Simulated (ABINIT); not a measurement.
Two runs on CaS (Oldhamite).

The database entry behind the starting cell differs from later determinations by our own check (0.1 to 0.3 % short, probably kX units), so it need not match the best structure at ambient conditions.

The structure is cubic, space group Fm-3m (No. 225). The conventional cell has a = 5.686 Å, b = 5.686 Å, c = 5.686 Å, α = 90.00°, β = 90.00°, γ = 90.00°. Nearest to Ca lie 6 S at 2.84 Å. S has 6 Ca at 2.84 Å nearest. Farther neighbours and most contacts between anions are not listed.

```cif
data_structure
_symmetry_space_group_name_H-M 'P 1'
_symmetry_Int_Tables_number 1
_cell_length_a 4.0206
_cell_length_b 4.0206
_cell_length_c 4.0206
_cell_angle_alpha 60.000
_cell_angle_beta 60.000
_cell_angle_gamma 60.000
_cell_volume 45.96
loop_
_atom_site_label
_atom_site_type_symbol
_atom_site_fract_x
_atom_site_fract_y
_atom_site_fract_z
_atom_site_occupancy
Ca1 Ca 0.00000 0.00000 0.00000 1
S2 S 0.50000 0.50000 0.50000 1
```

The cell and positions come from the Crystallography Open Database and are kept as given unless a step says otherwise.

The first (ABINIT, G0W0 on PBE, norm-conserving files, 4×4×4 mesh, 176 bands, screening to 195.9 eV, Godby-Needs plasmon pole) moved the gap on the mesh from 2.35 eV to 4.26 eV.

What gap does the second give (ABINIT, evGW on PBE, norm-conserving files, 4×4×4 mesh, 176 bands, screening to 195.9 eV, Godby-Needs plasmon pole, carried to self-consistency)?

5.12 eV, that is +0.86 eV from the first. Updating W too weakens the screening and widens the gap further.

The 4×4×4 mesh is coarse for this cell, which bears on the long-range parts of exchange and screening.

In the updated screening the q = 0 part is built from Kohn-Sham bands under a rigid shift, the other q from the quasiparticle levels.

Measured cost of this study's runs, whether or not they are used above (ABINIT, PBE, CaS, 2 atoms, cutoff 28 Ha), all on 4 MPI ranks of Intel Xeon Platinum 8259CL at 2.50GHz (Skylake/Cascade Lake), shared host:

| run | k-mesh | bands | screening cutoff | frequencies | runs | wall time |
| --- | --- | --- | --- | --- | --- | --- |
| SCF | 6×6×6 | – | – | – | 1 | 9.6 s |
| states at fixed density | 4×4×4 | 184 | – | – | 1 | 23 s |
| screening | 4×4×4 | 176 | 7.2 Ha | plasmon pole | 1 | 41 s |
| G0W0 self-energy | 4×4×4 | 176 | 7.2 Ha | plasmon pole | 1 | 24 s |
| screening, one cycle | 4×4×4 | 176 | 7.2 Ha | plasmon pole | 6 | 7.8 to 47 s each |
| evGW self-energy, one cycle | 4×4×4 | 176 | 7.2 Ha | plasmon pole | 3 | 7.5 to 8.1 min each |

Each time is that of one step. Some steps read the files of earlier runs, which need not all be listed here.

[Paths, hosts, dates, memory and timing lines, banners, echoed tables and standing remarks are left out of the program output.]

[Logs are printed without paths, hosts, clocks, repeated set-up lines and the standing remarks that a program may print on its own settings, such as how far it seeks lower states.]

[Runs of the session that timed out or met a known fault of the program may be left out.]

[Hosts, paths, dates, database ids (printed as entryN), source tags and the programs' standing remarks are cut or masked in the printed files.]

[G0W0 gaps are taken among the corrected bands and points alone; a level outside them can change the order at an edge.]

[Where the unnamed code stands beside ABINIT at settings called matched, ABINIT's density can come from a denser mesh and the files from another edition; pairs whose starting gaps differed by over 0.03 eV were left out, so agreement reads better than it is.]
